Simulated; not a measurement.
# Hf (P6_3/mmc, 2 atoms in the cell): cost and accuracy of phonon frequencies, part 2 of 3

Wanted: the same phonon run on Hf (P6_3/mmc, 2 atoms in the cell) at several levels of theory.

DFT PBEsol, scalar-relativistic, plane waves, PAW; PAW set soft_1 (the session's first sound run).

So far, highest optical mode at the zone centre (no LO-TO term) (cm⁻¹): step 4 (phonons at this level, cutoff 420 eV, spin none) 106.

## Step 5: Relaxation at the next level, cutoff 420 eV, spin none

LDA is the simplest rung. It overbinds, so a smaller cell is to be expected. The cell is relaxed at this level first, starting from the base cell; the level goes from PBEsol, PAW; PAW set soft_1 to LDA, PAW; PAW set soft_1.

This step: DFT LDA, scalar-relativistic, plane waves, PAW; PAW set soft_1.

input.yaml reads:

```yaml
crystal:
  lattice:
    - [3.1604220838, 0.0, 0.0]
    - [-1.5802110419, 2.7370058113, 0.0]
    - [0.0, 0.0, 4.9953798896]
  atoms:
    - { symbol: Hf, position: [0.3333333333, 0.6666666667, 0.25] }
    - { symbol: Hf, position: [0.6666666667, 0.3333333333, 0.75] }
kpoints:
  mp_grid: { grid: [15, 15, 8] }
hamiltonian:
  xc: lda
  pseudopotentials: { kind: paw, paw: { folder: soft_1 }, xc_functional: pbe }
scf:
  occupations: { method: methfessel_paxton, width: 0.2 }
output:
  forces: true
  stress: true
  eigenvalues: true
relax:
  adjacent_minimum: "off"
  f_tol: 0.001
  max_steps: 60
  cell: { stress_tol: 0.01 }
```

Started as:

```console
> dft run input.yaml --threads 8 --pin off --max-ram 16384MiB --backend cpu --events-out ev --progress --plain --runs-dir out
```

Numbers of over 12 decimals in the logs are rounded to 6 here.

Output:

```text
[...]
Crystal: 2 atoms, lattice volume = 43.211 Å³
Basis set: ecut = 420 eV, 845 PW (Γ)
Bands: 32, of which v1, the nominal top of the filled ones, is band 26 counted from 1 (25 counted from 0)
Symmetry: 24 space group operations
[...]
k-points: 135 of 1800
[...]
k-point 134: bands = [... 22 lower, 17.3653, 17.3653, 17.7608, 17.7608, 19.2172, 19.2172, 21.8738, 21.8738, ... 2 higher]
--- Relaxed structure (5 steps of the walk, 4 accepted, 1 SCFs on fresh bases) ---
[...]
cell:  # Å, volume = 41.6587 Å³
    - [3.120643, 0.0, 0]
    - [-1.560321, 2.702556, 0]
    - [0, 0.0, 4.939549]
  atoms:
    - { symbol: Hf, position: [0.333333, 0.666667, 0.250000] }
    - { symbol: Hf, position: [0.666667, 0.333333, 0.75] }
[key lines of the parts left out:]
SCF converged after 7 iterations
Free energy (F): -30954.985117 eV
Fermi energy:    19.316435 eV
P = ⅓ Tr σ = -0.0051 GPa (-0.051 kbar)
```

Elapsed: 7.2 s, on 8 threads of Arm Neoverse V2, shared host; peak memory 0.49 GiB; 52 s of CPU time.

Relaxation path:

```tsv
step	energy less that of the first step (eV)	largest force component (eV/Å)	pressure (GPa)	volume (Å³)
1	0.0000	0.0000	-4.15	43.21
2	0.0310	0.0000	7.61	39.35
3	-0.0209	0.0000	-0.30	41.76
4	-0.0210	0.0000	0.01	41.65
5	-0.0210	0.0000	0.00	41.66
6*	-0.0207	0.0000	-0.01	41.66
```

Relaxation steps marked * repeat the geometry before them on a plane-wave basis chosen anew for their cell, so energy and pressure can jump there. Relaxation step 2 was tried and not accepted.

The run keeps the 24 symmetry operations that it works with, so distortions that break them were not tested.

```tsv
conventional cell, symmetrised	before	after	change
a (Å)	3.160	3.121	-1.3 %
b (Å)	3.160	3.121	-1.3 %
c (Å)	4.995	4.940	-1.1 %
volume (Å³/atom)	21.61	20.83	-3.6 %
```

Final coordinates:

```xyz
2
Lattice="3.1206 0.0000 0.0000 -1.5603 2.7026 0.0000 0.0000 0.0000 4.9395" Properties=species:S:1:pos:R:3 pbc="T T T"
Hf    0.0000    1.8017    1.2349
Hf    1.5603    0.9009    3.7047
```

Numbers from this step:

```yaml
pressure: -0.005093 GPa
volume_per_atom: 20.83 Å³
```

The volume is 20.83 Å³/atom, -3.6 % against the base level.

The cell shrank by 3.6 % in volume.

## Step 6: Phonons at this level, cutoff 420 eV, spin none (run 2)

Phonons at this level's own cell.

input.yaml, the sections that differ from step 5:

```yaml
crystal:
  lattice:
    - [3.1206425976, 0.0, 0.0]
    - [-1.5603212988, 2.7025557656, 0.0]
    - [0.0, 0.0, 4.9395488482]
  atoms:
    - { symbol: Hf, position: [0.3333333333, 0.6666666667, 0.25] }
    - { symbol: Hf, position: [0.6666666667, 0.3333333333, 0.75] }
output:
  eigenvalues: true
phonons:
  method: dfpt
# kpoints, hamiltonian, scf: as in step 5
# relax: removed
```

Output:

```text
[...]
Crystal: 2 atoms, lattice volume = 41.659 Å³
Basis set: ecut = 420 eV, 809 PW (Γ), exchange–correlation on 48×48×72 points (8 copies of the dense FFT grid, shifted against one another)
Bands: 32, of which v1, the nominal top of the filled ones, is band 26 counted from 1 (25 counted from 0)
Symmetry: 24 space group operations
k-points: 320 of 1800 (irreducible under 4 space group operations, time reversal used)
[...]
k-point 2: bands = [... 22 lower, 12.3173, 15.0762, 19.5752, 20.1940, 20.1940, 20.2323, 20.8714, 20.8714, ... 2 higher]
  k-point 319: bands = [... 22 lower, 16.2793, 16.2793, 18.4871, 18.4871, 19.2817, 19.2817, 21.5564, 21.5564, ... 2 higher]
[...]
ASR residual: 3.544e-5 → 0.000e0 eV/Å²; symmetrization residual: 2.786e-12 eV/Å²
  ASR residual per site (eV/Å²): 3.54e-5 3.54e-5
  Γ frequencies (cm⁻¹): 0.00 0.00 0.00 72.94 72.94 112.99
[...]
[key lines of the parts left out:]
SCF converged after 11 iterations
Free energy (F): -30954.985117 eV
Fermi energy:    19.316435 eV
```

Wall time 17 s (8 threads); peak memory 1.5 GiB.

The highest optical mode at the zone centre (no LO-TO term) is 113.0 cm⁻¹, +7.0 cm⁻¹ against the base run, at a volume -3.6 % from the base. Acoustic zeros apart, the lowest mode solved is real, 72.9 cm⁻¹.

## Step 7: Relaxation at the next level, cutoff 420 eV, spin none (run 2)

PBE is the common GGA; it tends to give cells a little large. The cell is relaxed at this level first, starting from the base cell; the level goes from PBEsol, PAW; PAW set soft_1 to PBE, PAW; PAW set soft_1.

This step: DFT PBE, scalar-relativistic, plane waves, PAW; PAW set soft_1.

input.yaml reads:

```yaml
crystal:
  lattice:
    - [3.1604220838, 0.0, 0.0]
    - [-1.5802110419, 2.7370058113, 0.0]
    - [0.0, 0.0, 4.9953798896]
  atoms:
    - { symbol: Hf, position: [0.3333333333, 0.6666666667, 0.25] }
    - { symbol: Hf, position: [0.6666666667, 0.3333333333, 0.75] }
kpoints:
  mp_grid: { grid: [15, 15, 8] }
hamiltonian:
  xc: pbe
  pseudopotentials: { kind: paw, paw: { folder: soft_1 } }
scf:
  occupations: { method: methfessel_paxton, width: 0.2 }
output:
  forces: true
  stress: true
  eigenvalues: true
relax:
  adjacent_minimum: "off"
  f_tol: 0.001
  max_steps: 60
  cell: { stress_tol: 0.01 }
```

Output:

```text
[...]
Crystal: 2 atoms, lattice volume = 43.211 Å³
Basis set: ecut = 420 eV, 845 PW (Γ), exchange–correlation on 48×48×72 points (8 copies of the dense FFT grid, shifted against one another)
Bands: 32, of which v1, the nominal top of the filled ones, is band 26 counted from 1 (25 counted from 0)
Symmetry: 24 space group operations
[...]
k-points: 135 of 1800
[...]
k-point 134: bands = [... 22 lower, 16.2712, 16.2712, 16.5635, 16.5635, 17.8100, 17.8100, 20.5336, 20.5336, ... 2 higher]
--- Relaxed structure (5 steps of the walk, 4 accepted, 1 SCFs on fresh bases) ---
[...]
cell:  # Å, volume = 45.0598 Å³
    - [3.204936, 0, 0]
    - [-1.602468, 2.775556, 0]
    - [0, 0, 5.065478]
  atoms:
    - { symbol: Hf, position: [0.333333, 0.666667, 0.250000] }
    - { symbol: Hf, position: [0.666667, 0.333333, 0.750000] }
[key lines of the parts left out:]
SCF converged after 8 iterations
Free energy (F): -31444.413777 eV
Fermi energy:    18.034933 eV
P = ⅓ Tr σ = 0.0062 GPa (0.062 kbar)
```

The job ended after 7.7 s (8 threads; peak memory 0.5 GiB).

Step by step:

```tsv
step	energy less that of the first step (eV)	largest force component (eV/Å)	pressure (GPa)	volume (Å³)
1	0.0000	0.0000	4.85	43.21
2	0.0337	0.0000	-6.12	48.02
3	-0.0263	0.0000	-0.36	45.21
4	-0.0265	0.0000	-0.01	45.06
5	-0.0265	0.0000	0.00	45.06
6*	-0.0272	0.0000	0.01	45.06
```

Relaxation steps marked * repeat the geometry before them on a plane-wave basis chosen anew for their cell, so energy and pressure can jump there. Relaxation step 2 was tried and not accepted.

The run keeps the 24 symmetry operations that it works with, so distortions that break them were not tested.

```tsv
conventional cell, symmetrised	before	after	change
a (Å)	3.160	3.205	+1.4 %
b (Å)	3.160	3.205	+1.4 %
c (Å)	4.995	5.065	+1.4 %
volume (Å³/atom)	21.61	22.53	+4.3 %
```

The relaxed structure:

```
Hf
1.0
     3.20494    0.00000    0.00000
    -1.60247    2.77556    0.00000
     0.00000    0.00000    5.06548
Hf
2
Direct
  0.33333 0.66667 0.25000
  0.66667 0.33333 0.75000
```

The volume is 22.53 Å³/atom, +4.3 % against the base level.

The cell grew by 4.3 % in volume.

## Step 8: Phonons at this level, cutoff 420 eV, spin none (run 3)

Phonons at this level's own cell.

input.yaml, the sections that differ from step 7:

```yaml
crystal:
  lattice:
    - [3.204935502, 0.0, 0.0]
    - [-1.602467751, 2.7755555622, 0.0]
    - [0.0, 0.0, 5.0654778597]
  atoms:
    - { symbol: Hf, position: [0.3333333333, 0.6666666667, 0.25] }
    - { symbol: Hf, position: [0.6666666667, 0.3333333333, 0.75] }
output:
  eigenvalues: true
phonons:
  method: dfpt
# kpoints, hamiltonian, scf: as in step 7
# relax: removed
```

Output:

```text
[...]
Crystal: 2 atoms, lattice volume = 45.060 Å³
Basis set: ecut = 420 eV, 881 PW (Γ), exchange–correlation on 48×48×72 points (8 copies of the dense FFT grid, shifted against one another)
Bands: 32, of which v1, the nominal top of the filled ones, is band 26 counted from 1 (25 counted from 0)
Symmetry: 24 space group operations
k-points: 320 of 1800 (irreducible under 4 space group operations, time reversal used)
[...]
k-point 2: bands = [... 22 lower, 11.2163, 13.9613, 18.0920, 18.9867, 18.9867, 19.0136, 19.6076, 19.6076, ... 2 higher]
  k-point 319: bands = [... 22 lower, 15.1253, 15.1253, 17.2521, 17.2521, 18.0006, 18.0006, 20.2304, 20.2304, ... 2 higher]
[...]
ASR residual: 3.703e-5 → 0.000e0 eV/Å²; symmetrization residual: 3.589e-12 eV/Å²
  ASR residual per site (eV/Å²): 3.70e-5 3.70e-5
  Γ frequencies (cm⁻¹): 0.00 0.00 0.00 81.58 81.58 97.07
[...]
[key lines of the parts left out:]
SCF converged after 11 iterations
Free energy (F): -31444.413777 eV
Fermi energy:    18.034933 eV
```

It took 18 s on 8 threads; peak memory 1.6 GiB.

Patterns of degenerate modes are one choice out of their space. Modes at Γ:

```tsv
mode	frequency (cm⁻¹)	symmetry
1	0.0	acoustic
2	0.0	acoustic
3	0.0	acoustic
4	81.6	E2g
5	81.6	E2g
6	97.1	B1g
```

Displacements in mode 4 (81.6 cm⁻¹), the largest set to 1:
```
Hf1  0.00 -1.00  0.00
Hf2  0.00  1.00  0.00
```

Displacements in mode 6 (97.1 cm⁻¹), the largest set to 1:
```
Hf1  0.00  0.00  1.00
Hf2  0.00  0.00 -1.00
```

The highest optical mode at the zone centre (no LO-TO term) is 97.1 cm⁻¹, -8.9 cm⁻¹ against the base run, at a volume +4.3 % from the base. Acoustic zeros apart, the lowest mode solved is real, 81.6 cm⁻¹.

## Step 9: Relaxation at the next level, cutoff 420 eV, spin none (run 3)

PBE is the common GGA; it tends to give cells a little large. A dispersion correction is added, which pulls weakly bound parts together and so changes the cell and the soft modes. The cell is relaxed at this level first, starting from the base cell; the level goes from PBEsol, PAW; PAW set soft_1 to PBE+D3(BJ), PAW; PAW set soft_1. More than one thing changes, so a shift can't be laid on one alone.

This step: DFT PBE+D3(BJ), scalar-relativistic, plane waves, PAW; PAW set soft_1.

input.yaml reads:

```yaml
crystal:
  lattice:
    - [3.1604220838, 0.0, 0.0]
    - [-1.5802110419, 2.7370058113, 0.0]
    - [0.0, 0.0, 4.9953798896]
  atoms:
    - { symbol: Hf, position: [0.3333333333, 0.6666666667, 0.25] }
    - { symbol: Hf, position: [0.6666666667, 0.3333333333, 0.75] }
kpoints:
  mp_grid: { grid: [15, 15, 8] }
hamiltonian:
  xc: pbe
  dispersion: d3bj
  pseudopotentials: { kind: paw, paw: { folder: soft_1 } }
scf:
  occupations: { method: methfessel_paxton, width: 0.2 }
output:
  forces: true
  stress: true
  eigenvalues: true
relax:
  adjacent_minimum: "off"
  f_tol: 0.001
  max_steps: 60
  cell: { stress_tol: 0.01 }
```

Output:

```text
[...]
Crystal: 2 atoms, lattice volume = 43.211 Å³
Basis set: ecut = 420 eV, 845 PW (Γ), exchange–correlation on 48×48×72 points (8 copies of the dense FFT grid, shifted against one another)
Bands: 32, of which v1, the nominal top of the filled ones, is band 26 counted from 1 (25 counted from 0)
Symmetry: 24 space group operations
[...]
k-points: 135 of 1800
[...]
k-point 134: bands = [... 22 lower, 16.8440, 16.8440, 17.1480, 17.1480, 18.4706, 18.4706, 21.2181, 21.2181, ... 2 higher]
--- Relaxed structure (4 steps of the walk, 3 accepted, 1 SCFs on fresh bases) ---
[...]
cell:  # Å, volume = 43.6824 Å³
    - [3.171305, 0.0, 0]
    - [-1.585653, 2.746431, 0]
    - [0, 0, 5.015336]
  atoms:
    - { symbol: Hf, position: [0.333333, 0.666667, 0.25] }
    - { symbol: Hf, position: [0.666667, 0.333333, 0.75] }
[key lines of the parts left out:]
SCF converged after 7 iterations
Free energy (F): -31445.322635 eV
Fermi energy:    18.663097 eV
P = ⅓ Tr σ = 0.0015 GPa (0.015 kbar)
```

Wall time 6.3 s (8 threads); peak memory 0.5 GiB.

Relaxation path:

```tsv
step	energy less that of the first step (eV)	largest force component (eV/Å)	pressure (GPa)	volume (Å³)
1	0.0000	0.0000	1.25	43.21
2	0.0028	0.0000	-1.82	44.41
3	-0.0017	0.0000	-0.03	43.69
4	-0.0017	0.0000	0.00	43.68
5*	-0.0018	0.0000	0.00	43.68
```

Relaxation steps marked * repeat the geometry before them on a plane-wave basis chosen anew for their cell, so energy and pressure can jump there. Relaxation step 2 was tried and not accepted.

The run keeps the 24 symmetry operations that it works with, so distortions that break them were not tested.

```tsv
conventional cell, symmetrised	before	after	change
a (Å)	3.160	3.171	+0.3 %
b (Å)	3.160	3.171	+0.3 %
c (Å)	4.995	5.015	+0.4 %
volume (Å³/atom)	21.61	21.84	+1.1 %
```

The relaxed structure:

```xyz
2
Lattice="3.1713 0.0000 0.0000 -1.5857 2.7464 0.0000 0.0000 0.0000 5.0153" Properties=species:S:1:pos:R:3 pbc="T T T"
Hf    0.0000    1.8310    1.2538
Hf    1.5857    0.9155    3.7615
```

The volume is 21.84 Å³/atom, +1.1 % against the base level.

The cell grew by 1.1 % in volume.

## Step 10: Phonons at this level, cutoff 420 eV, spin none (run 4)

Phonons at this level's own cell.

input.yaml, the sections that differ from step 9:

```yaml
crystal:
  lattice:
    - [3.171305404, 0.0, 0.0]
    - [-1.585652702, 2.746431043, 0.0]
    - [0.0, 0.0, 5.0153363908]
  atoms:
    - { symbol: Hf, position: [0.3333333333, 0.6666666667, 0.25] }
    - { symbol: Hf, position: [0.6666666667, 0.3333333333, 0.75] }
output:
  eigenvalues: true
phonons:
  method: dfpt
# kpoints, hamiltonian, scf: as in step 9
# relax: removed
```

Output:

```text
[...]
Crystal: 2 atoms, lattice volume = 43.682 Å³
Basis set: ecut = 420 eV, 857 PW (Γ), exchange–correlation on 48×48×72 points (8 copies of the dense FFT grid, shifted against one another)
Bands: 32, of which v1, the nominal top of the filled ones, is band 26 counted from 1 (25 counted from 0)
Symmetry: 24 space group operations
k-points: 320 of 1800 (irreducible under 4 space group operations, time reversal used)
[...]
ASR residual: 3.133e-5 → 0.000e0 eV/Å²; symmetrization residual: 7.255e-12 eV/Å²
  pairwise dispersion correction: d3bj (s6 = 1.0, s8 = 0.7875, a1 = 0.4289, a2_bohr = 4.4407), with the weights of each atom's references fixed at the reference crystal's, and the forces and stress that the weights' published response gives there kept as a pressure on the atom's counted neighbours (hamiltonian.dispersion)
  ASR residual per site (eV/Å²): 3.13e-5 3.13e-5
  Γ frequencies (cm⁻¹): 0.00 0.00 0.00 81.72 81.72 109.16
[...]
[key lines of the parts left out:]
SCF converged after 11 iterations
Free energy (F): -31445.322635 eV
Fermi energy:    18.663097 eV
```

Elapsed: 17 s, on 8 threads; peak memory 1.6 GiB.

The highest optical mode at the zone centre (no LO-TO term) is 109.2 cm⁻¹, +3.2 cm⁻¹ against the base run, at a volume +1.1 % from the base. Acoustic zeros apart, the lowest mode solved is real, 81.7 cm⁻¹.

## Step 11: Relaxation at the next level, cutoff 500 eV, spin none

The meta-GGA r2SCAN uses the kinetic energy density and often gives cells nearer experiment than a GGA. The cell is relaxed at this level first, starting from the base cell; the level goes from PBEsol, PAW; PAW set soft_1 to r2SCAN, PAW; PAW set soft_1, with a cutoff of 500 eV.

This step: DFT r2SCAN, scalar-relativistic, plane waves, PAW; PAW set soft_1.

input.yaml reads:

```yaml
crystal:
  lattice:
    - [3.1604220838, 0.0, 0.0]
    - [-1.5802110419, 2.7370058113, 0.0]
    - [0.0, 0.0, 4.9953798896]
  atoms:
    - { symbol: Hf, position: [0.3333333333, 0.6666666667, 0.25] }
    - { symbol: Hf, position: [0.6666666667, 0.3333333333, 0.75] }
kpoints:
  mp_grid: { grid: [15, 15, 8] }
hamiltonian:
  xc: r2scan
  pseudopotentials: { kind: paw, paw: { folder: soft_1 } }
scf:
  occupations: { method: methfessel_paxton, width: 0.2 }
output:
  forces: true
  stress: true
  eigenvalues: true
relax:
  adjacent_minimum: "off"
  f_tol: 0.001
  max_steps: 60
  cell: { stress_tol: 0.01 }
```

Output:

```text
[...]
Crystal: 2 atoms, lattice volume = 43.211 Å³
Basis set: ecut = 500 eV, 1087 PW (Γ), exchange–correlation on 96×96×160 points (64 copies of the dense FFT grid, shifted against one another)
Bands: 32, of which v1, the nominal top of the filled ones, is band 26 counted from 1 (25 counted from 0)
Symmetry: 24 space group operations
[...]
k-points: 135 of 1800
[...]
k-point 134: bands = [... 22 lower, 16.3603, 16.3603, 16.5334, 16.5334, 17.7880, 17.7880, 20.8944, 20.8944, ... 2 higher]
--- Relaxed structure (5 steps of the walk, 4 accepted, 1 SCFs on fresh bases) ---
[...]
cell:  # Å, volume = 44.6896 Å³
    - [3.197913, 0, 0.0]
    - [-1.598956, 2.769474, 0.0]
    - [0.0, 0, 5.045942]
  atoms:
    - { symbol: Hf, position: [0.333333, 0.666667, 0.25] }
    - { symbol: Hf, position: [0.666667, 0.333333, 0.75] }
[key lines of the parts left out:]
SCF converged after 7 iterations
Free energy (F): -31467.583254 eV
Fermi energy:    18.133757 eV
P = ⅓ Tr σ = 0.0012 GPa (0.012 kbar)
```

Elapsed: 15 s, on 8 threads; peak memory 0.63 GiB; 1.9 min of CPU time.

Relaxation path:

```tsv
step	energy less that of the first step (eV)	largest force component (eV/Å)	pressure (GPa)	volume (Å³)
1	0.0000	0.0000	3.94	43.21
2	0.0242	0.0000	-5.31	47.10
3	-0.0175	0.0000	-0.23	44.78
4	-0.0176	0.0000	-0.01	44.69
5	-0.0176	0.0000	0.00	44.69
6*	-0.0178	0.0000	0.00	44.69
```

Relaxation steps marked * repeat the geometry before them on a plane-wave basis chosen anew for their cell, so energy and pressure can jump there. Relaxation step 2 was tried and not accepted.

Forces are held to the 24 operations that the run works with; a distortion that breaks them can't arise in this run.

```tsv
conventional cell, symmetrised	before	after	change
a (Å)	3.160	3.198	+1.2 %
b (Å)	3.160	3.198	+1.2 %
c (Å)	4.995	5.046	+1.0 %
volume (Å³/atom)	21.61	22.34	+3.4 %
```

The relaxed structure:

```cif
data_structure
_symmetry_space_group_name_H-M 'P 1'
_symmetry_Int_Tables_number 1
_cell_length_a 3.1979
_cell_length_b 3.1979
_cell_length_c 5.0459
_cell_angle_alpha 90.000
_cell_angle_beta 90.000
_cell_angle_gamma 120.000
_cell_volume 44.69
loop_
_atom_site_label
_atom_site_type_symbol
_atom_site_fract_x
_atom_site_fract_y
_atom_site_fract_z
_atom_site_occupancy
Hf1 Hf 0.33333 0.66667 0.25000 1
Hf2 Hf 0.66667 0.33333 0.75000 1
```

The volume is 22.34 Å³/atom, +3.4 % against the base level.

(Part 2 of 3 ends here.)

[Logs are printed without paths, hosts, clocks, repeated set-up lines and the standing remarks that a program may print on its own settings, such as how far it seeks lower states.]

[Hosts, paths, dates, database ids (printed as entryN), source tags and the programs' standing remarks are cut or masked in the printed files.]
